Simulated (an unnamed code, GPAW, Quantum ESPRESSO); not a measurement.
# Bands by layer and vacuum level of bilayer T-TaS2, part 7 of 9

Aim: the bands that angle-resolved photoemission would see on bilayer T-TaS2, and the vacuum level. The plain 1×1 cell leaves out the charge-density wave that the real sheet forms.

unnamed code, Quantum ESPRESSO 7.5 and GPAW 26.7.0; DFT, PBEsol, plane-wave PAW, default files, scalar-relativistic (the session's first sound run).

So far, work function, upper face (eV): step 3 (relaxation, PBEsol) 5.15; step 4 (layer-resolved bands, DOS and potential, PBEsol) 5.15; step 5 (with spin–orbit coupling, PBEsol spin-orbit) 5.15; step 7 (Quantum ESPRESSO: planar potential) 5.14.

## (10) The same cell in GPAW

This step: DFT, PBEsol, PAW datasets of GPAW, plane waves, scalar-relativistic (GPAW 26.7.0).

GPAW, with its own PAW datasets and plane waves, is a further check on the main run's cell.

The input, run.py:

```python
import json
import numpy as np
from ase import Atoms
from ase.parallel import paropen
from gpaw import GPAW, PW, FermiDirac, Mixer, MixerDif, setup_paths

setup_paths.insert(0, '.')
atoms = Atoms(['S', 'Ta', 'S', 'S', 'Ta', 'S'],
              cell=[[3.289464, -0.0, -0.0], [-1.644732, 2.848759, 0.0], [-0.0, 0.0, 24.379711]],
              scaled_positions=[[0.333333, 0.666667, 0.682438], [0.666667, 0.333333, 0.618902], [-0.0, -0.0, 0.555674], [0.666667, 0.333333, 0.444326], [0.0, 0.0, 0.381098], [0.333333, 0.666667, 0.317562]],
              pbc=(True, True, True))
params = dict(mode=PW(420),
              xc='PBEsol',
              kpts={'size': (12, 12, 1), 'gamma': True},
              occupations=FermiDirac(0.05),
              nbands=-8,
              maxiter=200,
              txt='gs.txt',
              mixer=Mixer(0.05, 8, 80))
atoms.calc = calc = GPAW(**params)
atoms.get_potential_energy()
ef = calc.get_fermi_level()
nk, ns = len(calc.get_ibz_k_points()), calc.get_number_of_spins()
out = dict(free=atoms.get_potential_energy(force_consistent=True), ef=ef, nel=calc.get_number_of_electrons(), cell=atoms.cell[:], frac=atoms.get_scaled_positions(wrap=False),
           eig=[[calc.get_eigenvalues(k, s) for k in range(nk)] for s in range(ns)], forces=atoms.get_forces(apply_constraint=False))
out['v'] = calc.get_electrostatic_potential().mean(axis=(0, 1))
out['site_potential'] = calc.get_atomic_electrostatic_potentials()
dos = calc.dos(shift_fermi_level=False)
e = ef + np.arange(-30, 12, 0.05)
out['e'], out['dos'] = e - ef, dos.raw_dos(e, width=0.15)
kpts = [[0.333333, 0.333333, 0.0], [0.316667, 0.316667, 0.0], [0.3, 0.3, 0.0], [0.283333, 0.283333, 0.0], ..., [0.35, 0.3, 0.0]]  # list cut here
bands = calc.fixed_density(kpts=kpts, symmetry='off', txt='bands.txt', convergence={'bands': -2})
out['band_e'] = [[bands.get_eigenvalues(k, s) for k in range(len(kpts))] for s in range(ns)]
bands.write('bands.gpw', mode='all')
with paropen('out.json', 'w') as f:
    json.dump(out, f, default=lambda a: a.tolist())
```

Command:

```
$ gpaw-setup -f PBEsol S > setup.log
$ gpaw-setup -f PBEsol Ta > setup.log
$ OMP_NUM_THREADS=1 mpirun -n 8 gpaw python run.py > run.log
```

Numbers of over 12 decimals in the logs are rounded to 6 here.

The program printed:

```text
__  _  _
 | _ |_)|_||  |
 |__||  | ||/\| - 26.7.0

units:  Angstrom and eV
cores:  8
OpenMP: True

Versions:

Paths:

Git-hashes:

OMP_NUM_THREADS: 1

Environment variables:
  GPAW_CPUPY:          False
  GPAW_DEBUG:          False
  GPAW_MPI_BACKEND:    cgpaw
  GPAW_MPI_OPTIONS:    None
  GPAW_NO_C_EXTENSION: False
  GPAW_NO_GPU_MPI:     False
  GPAW_TRACE:          False
  GPAW_USE_GPUS:       False

Input parameters:
  mode=PW(ecut=420.0),
  kpts=MonkhorstPack(size=(12, 12, 1), gamma=True),
  maxiter=200,
  mixer=Pulay(name='pulay', nmaxold=8, beta=0.05, weight=80, sigma=0.015, g_ss=None),
  nbands=-8,
  occupations=Occupations(name='fermi-dirac', width=0.05, fixmagmom=False),
  xc=XC(name='PBEsol')

Diagonalizing LCAO Hamiltonian
Converting LCAO to pw mode

         S

            Ta

       S

            S

       Ta
         S

Atoms  # Å, Bohr magnetons
|   | symbol |         x |        y |         z |    initial magnetic moments |
|---|--------|-----------|----------|-----------|-----------------------------|
| 0 |      S | -0.000002 | 1.899174 | 16.637641 | ( 0.0000,  0.0000,  0.0000) |
| 1 |     Ta |  1.644734 | 0.949585 | 15.088652 | ( 0.0000,  0.0000,  0.0000) |
| 2 |      S |  0.000000 | 0.000000 | 13.547172 | ( 0.0000,  0.0000,  0.0000) |
| 3 |      S |  1.644734 | 0.949585 | 10.832539 | ( 0.0000,  0.0000,  0.0000) |
| 4 |     Ta |  0.000000 | 0.000000 |  9.291059 | ( 0.0000,  0.0000,  0.0000) |
| 5 |      S | -0.000002 | 1.899174 |  7.742070 | ( 0.0000,  0.0000,  0.0000) |

Unit cell  # Å
| periodic |         x |         y |         z |   lengths |     angles |
|----------|-----------|-----------|-----------|-----------|------------|
|      yes |  3.289464 | -0.000000 | -0.000000 |  3.289464 |  90.000000 |
|      yes | -1.644732 |  2.848759 |  0.000000 |  3.289464 |  90.000000 |
|      yes | -0.000000 |  0.000000 | 24.379711 | 24.379711 | 120.000003 |

Number of symmetries: 1
Symmetry operations  # r_c * U_cc + t_c -> r_c
|   | kind |            matrix            |
|---|------|------------------------------|
| 0 |  E   |  1, 0, 0,  0, 1, 0,  0, 0, 1 |

BZ-sampling:
  Number of BZ points: 144
  Number of IBZ points: 74

  Monkhorst-Pack size: [12, 12, 1]
  Monkhorst-Pack shift: [0.041667, 0.041667, 0.0]

K-points  # in reciprocal-cell coordinates
|     |                                coordinates |     weight |
|-----|--------------------------------------------|------------|
|   0 | ( -0.00000000,  -0.00000000,   0.00000000) | 0.00694444 |
|   1 | ( -0.00000000,   0.08333333,   0.00000000) | 0.01388889 |
|   2 | ( -0.00000000,   0.16666667,   0.00000000) | 0.01388889 |
|   3 | ( -0.00000000,   0.25000000,   0.00000000) | 0.01388889 |
|   4 | ( -0.00000000,   0.33333333,   0.00000000) | 0.01388889 |
|   5 | ( -0.00000000,   0.41666667,   0.00000000) | 0.01388889 |
|   6 | ( -0.00000000,   0.50000000,   0.00000000) | 0.00694444 |
|   7 | (  0.08333333,  -0.41666667,   0.00000000) | 0.01388889 |
|   8 | (  0.08333333,  -0.33333333,   0.00000000) | 0.01388889 |
|   9 | (  0.08333333,  -0.25000000,   0.00000000) | 0.01388889 |
| ... |                                            |            |
|  73 | (  0.50000000,   0.50000000,   0.00000000) | 0.00694444 |

Plane wave coefficients: 4535
Cutoff: 420.0 eV

Spin-components: 1 (collinear spins)
Bands:           33
Projectors:      32
Spin-degeneracy: 2
Datatype:        complex128

  Storage: CPU
  Wave functions: 177_113_376 bytes (22_139_172 per core)
  Projectors: 139_543_872 bytes (17_442_984 per core)

Parallelization:
  kpt:    8
  domain: 1
  band:   1

Density:
  Valence electrons: 50.0
  Components: 1
  Grid points: [ 16  16 120]
  Charge: 0.0  # |e|

Potential:
  Grid points: [ 16  16 120]

species:
  S:
    name:    Sulfur
    Z:       16.0
    valence: 6
    core:    10
    charge:  0.0  # [|e|]
    compensation charges:
      type: gauss
      rc: 0.24  # [Å]
      lmax: 2
    cutoffs:
      filter: 1.77  # [Å]
      core: 1.66  # [Å]
    projectors
    | kind |    occ | energy [eV] | rcut [Å] |
    |------|--------|-------------|----------|
    |   3s |  2.000 |     -17.192 |    0.974 |
    |   3p |  4.000 |      -6.978 |    0.979 |
    |    s |        |      10.020 |    0.974 |
    |    p |        |      20.234 |    0.979 |
    |    d |        |       0.000 |    0.900 |

    Using partial waves for S as LCAO basis

  Ta:
    name:    Tantalum
    Z:       73.0
    valence: 13
    core:    60
    charge:  0.0  # [|e|]
    compensation charges:
      type: gauss
      rc: 0.42  # [Å]
      lmax: 2
    cutoffs:
      filter: 2.36  # [Å]
      core: 3.45  # [Å]
    projectors
    | kind |    occ | energy [eV] | rcut [Å] |
    |------|--------|-------------|----------|
    |   5s |  2.000 |     -72.818 |    1.365 |
    |   6s |  2.000 |      -5.457 |    1.365 |
    |   5p |  6.000 |     -39.444 |    1.349 |
    |   6p |  0.000 |      -1.369 |    1.349 |
    |   5d |  3.000 |      -3.632 |    1.307 |
    |    d |        |      23.579 |    1.307 |

    Using partial waves for Ta as LCAO basis

Reference energy: -891453.077937  # eV

eigensolver:
  PPCG
  Converge bands: occupied
  niter=2

density mixing:
  Pulay-Mixer
  Linear mixing parameters: 0.05
  Old densities: 8
  Fourier metric: weight=80, sigma=0.015

occupation numbers:
  Fermi-Dirac:
    width: 0.0500  # eV

poisson solver:
  ecut: 3360.0  # eV

xc functional:
  name: PBEsol with 2 nearest neighbor stencil

convergence criteria:
- Maximum [total energy] change in last 3 cyles: 0.0005 eV / valence electron
- Maximum integral of absolute [dens]ity change: 0.0001 electrons / valence electron
- Maximum integral of absolute [eigenst]ate change: 4e-08 eV^2 / valence electron
maximum number of iterations: 200

SCF iterations
|iter     |      energy | eigst |  dens |
|---------|-------------|-------|-------|
|iter:   1|  -45.915927 | +0.29 |       |
|iter:   2|  -45.811060 | -1.26 | -1.13 |
|iter:   3|  -45.201117 | -1.38 | -1.19 |
|iter:   4|  -45.051677 | -1.74 | -1.40 |
|iter:   5|  -45.016301 | -2.11 | -1.58 |
|iter:   6|  -45.016076 | -3.18 | -1.75 |
|iter:   7|  -45.031611c| -2.54 | -1.80 |
|iter:   8|  -45.017120c| -2.36 | -1.99 |
|iter:   9|  -45.015367c| -3.25 | -2.21 |
|iter:  10|  -45.015429c| -4.19 | -2.81 |
|iter:  11|  -45.015241c| -4.21 | -2.84 |
|iter:  12|  -45.015227c| -5.26 | -3.50 |
|iter:  13|  -45.015231c| -5.64 | -3.56 |
|iter:  14|  -45.015231c| -6.10 | -3.94 |
|iter:  15|  -45.015231c| -6.67 | -4.11c|
|iter:  16|  -45.015231c| -7.06 | -4.18c|
|iter:  17|  -45.015232c| -7.34 | -4.29c|
|iter:  18|  -45.015231c| -7.55c| -4.40c|

Converged in 18 steps
Energy contributions relative to reference atoms: (reference = -891453.077937)

Energy contributions:
  Kinetic:          45.700404
  Coulomb:         -48.018600
  Zero:             -0.324659
  External:          0.000000
  Xc:              -42.361398
  Entropy:          -0.021958
  Spinorbit:         0.000000
  ----------------------------
  Free energy:     -45.026210
  Extrapolated:    -45.015231

dipole moment: (-9.651517, -20.262915, -0.000034)  # |e|*Ang

Fermi level: 1.338
Eigenvalues  # (at kpt = [-0.000, -0.000, 0.000])
| band index |      eig [eV] | occ [0-2] |
|------------|---------------|-----------|
|          0 |       -67.102 |     2.000 |
|        ... |               |           |
|         16 |        -2.325 |     2.000 |
|         17 |        -2.325 |     2.000 |
|         18 |        -1.937 |     2.000 |
|         19 |        -0.620 |     2.000 |
|         20 |         0.783 |     2.000 |
|         21 |         0.783 |     2.000 |
|         22 |         0.904 |     2.000 |
|         23 |         0.904 |     2.000 |
|         24 |         1.485 |     0.101 |
|         25 |         1.560 |     0.023 |
|         26 |         1.560 |     0.023 |
|         27 |         1.583 |     0.015 |
|         28 |         1.583 |     0.015 |
|         29 |         2.112 |     0.000 |
|         30 |         5.458 |     0.000 |
|         31 |         5.458 |     0.000 |
|         32 |         5.558 |     0.000 |

No gap
No difference between direct/indirect transitions

Forces  # eV/Ang
|        x |        y |        z |
|----------|----------|----------|
|  0.00002 | -0.00002 |  0.11242 |  # S    0
| -0.00002 |  0.00001 |  0.09135 |  # Ta   1
|  0.00000 |  0.00000 |  0.00088 |  # S    2
| -0.00001 |  0.00000 | -0.00086 |  # S    3
|  0.00000 | -0.00000 | -0.09099 |  # Ta   4
|  0.00002 | -0.00000 | -0.11222 |  # S    5

  Init:     2.481  # ╸
  Forces:   0.467  #

Max RSS: 293.301  # MiB
```

Numbers from this step:

* free energy: -45.03 eV
* Fermi energy: 1.338 eV
* work function, upper face: 5.156 eV
* work function, lower face: 5.156 eV
* DOS at the Fermi level: 2.707 states/eV/cell

A(k,E), total over k along the path and E. Zero: Fermi level.

Ten even steps from '0' (0.0 eV⁻¹) to '9' (7.3 eV⁻¹), each cell a mean:
```
012221121110001222100024322100
003445200000000000001454444100
031000220000000000146410134620
620000022100000014641000000267
664211102320001464100000000025
024653334553236410000000000120
000024444459994200000000001200
000000001112421232100000022000
000000000016772002322100220000
000000000252025410022333200000
000001244542124456434444100000
000123213410001323441111310000
122221245221012220013444463221
544336642222322254321111125445
555663133247775214235655555555
224532322230002322422223333422
243125532100000123343233332342
954455332100000022332222223359
344431221122222101232000000143
000000001210001110002310013300
000000000011211000000133321000
000000000000000000000000000000
```
Columns: k along the path (Å⁻¹) from 0 to 3.01; rows upwards: E (eV) from -7.7 to 3.7.

Peaks of A(k,E) at the labelled points: for each region the eleven nearest the zero at most, each over 6 % of that point's highest, and the highest may be left out; weight and spread sum the levels within three half widths or 0.3 eV, so near peaks share levels. Peaks of the spectral function, the first 40 of 81 rows:

```
point  weight on  E (eV)  A (1/eV)  weight near the peak  rms spread of levels (eV)
    K      total    -5.6     10.34                     5                      0.134
    K      total   -5.32     9.116                     5                       0.15
    K      total   -4.02     6.794                     2                          0
    K      total   -3.58     6.979                     2                      0.005
    K      total    -3.1     6.735                     2                          0
    K      total    1.38     4.671                     3                      0.116
    K      total    1.64     9.596                     6                      0.166
    K      total    1.74      9.83                     5                      0.108
    K        top   -5.58     2.229                 1.558                      0.129
    K        top   -5.32      3.54                 1.579                      0.128
    K        top   -4.02      1.82                 0.515                          0
    K        top   -3.58     3.234                 0.972                      0.005
    K        top    -3.1     1.443                 0.403                          0
    K        top     1.4     1.604                  1.11                      0.111
    K        top    1.64     3.786                 2.281                      0.158
    K        top    1.74       3.9                 1.966                      0.106
    K     middle    -5.6     5.939                 1.884                      0.036
    K     middle   -5.22      2.91                   0.8                      0.019
    K     middle   -4.02     3.155                  0.97                          0
    K     middle   -3.58      0.51                 0.056                      0.005
    K     middle    -3.1      3.85                 1.193                          0
    K     middle    1.38     1.481                  0.78                      0.123
    K     middle    1.64     2.023                 1.438                       0.19
    K     middle    1.74      2.03                 1.068                      0.115
    Γ      total   -6.88      3.24                     1                          0
    Γ      total   -6.04     3.245                     1                          0
    Γ      total   -3.68     12.63                     4                      0.016
    Γ      total   -3.28     3.987                     1                          0
    Γ      total   -1.96     3.344                     1                          0
    Γ      total   -0.48      9.71                     4                       0.06
    Γ      total    0.22      14.8                     5                      0.036
    Γ      total    0.78     3.754                     1                          0
    Γ        top   -6.88      1.02                 0.314                          0
    Γ        top   -6.04      1.26                  0.39                          0
    Γ        top   -3.68     4.351                  1.38                      0.016
    Γ        top   -3.28     1.255                 0.308                          0
    Γ        top   -1.96     1.087                 0.325                          0
    Γ        top   -0.46     2.628                  1.06                       0.06
    Γ        top    0.22     5.632                 1.903                      0.035
    Γ        top    0.76     0.971                 0.238                          0
```

The planar mean, electrostatic potential oscillates, so the rows of the table below give means over windows of 1.88 Å about each position, cut where the curve ends. Its maxima inside the range that stand out by 2 % of the span (Å: eV): 8.4: -6.70, 10.2: -6.85, 12.2: 3.90, 14.2: -6.85, 15.9: -6.70. Its minima: 7.7: -17.6, 9.2: -21.8, 10.9: -17.6, 13.5: -17.6, 15.1: -21.8, 16.7: -17.6.

From the Fermi level. Table of planar mean, electrostatic potential by z; means over each step:

```
z (Å)  planar mean, electrostatic potential (eV)
 0.94                                       5.16
 2.82                                       5.16
 4.70                                       5.15
 6.58                                       1.58
 8.46                                      -13.8
10.34                                      -12.5
12.22                                      0.975
14.10                                      -12.9
15.98                                      -13.5
17.86                                       2.10
19.74                                       5.15
21.62                                       5.16
23.50                                       5.16
```

The DOS has structure finer than the step of the table below, so its rows give means over 0.5 eV, whole bins alone (the curve runs from -16.3 to 3.4 eV). Peaks (eV: height): -13.10: 8.16, -5.20: 6.14, -4.60: 5.77, -3.60: 8.11, -2.60: 6.39, 2.60: 4.15, 3.20: 5.19.

The DOS by E, zero at the Fermi level; means over each step:

E (eV), DOS (states/eV/cell) and a bar:
```
    -15.5       0.00 
    -15.0       0.27 #
    -14.5       0.95 ####
    -14.0       1.23 #####
    -13.5       3.73 ################
    -13.0       6.90 ##############################
    -12.5       2.90 #############
    -12.0       0.02 
    -11.5       0.00 
    -11.0       0.00 
    -10.5       0.00 
    -10.0       0.00 
     -9.5       0.00 
     -9.0       0.00 
     -8.5       0.00 
     -8.0       0.00 
     -7.5       0.01 
     -7.0       0.71 ###
     -6.5       2.00 #########
     -6.0       3.19 ##############
     -5.5       4.67 ####################
     -5.0       4.71 ####################
     -4.5       4.44 ###################
     -4.0       6.49 ############################
     -3.5       6.78 #############################
     -3.0       4.02 ##################
     -2.5       5.17 #######################
     -2.0       3.41 ###############
     -1.5       2.10 #########
     -1.0       1.21 #####
     -0.5       1.97 #########
      0.0       2.73 ############
      0.5       2.25 ##########
      1.0       3.03 #############
      1.5       2.88 #############
      2.0       2.82 ############
      2.5       3.22 ##############
      3.0       3.64 ################
```

Levels are drawn here with a half width of 0.1 eV, so heights of A(k,E) don't compare between steps with other widths.

[end of part 7 of 9]

[Logs are printed without paths, hosts, clocks, repeated set-up lines and the standing remarks that a program may print on its own settings, such as how far it seeks lower states.]

[Hosts, paths, dates, database ids (printed as entryN), source tags and the programs' standing remarks are cut or masked in the printed files.]

[Maps of the electrostatic potential energy from the unnamed code leave out the sawtooth potential of an applied field or a dipole correction, so their vacuum need not be flat; work functions include it.]
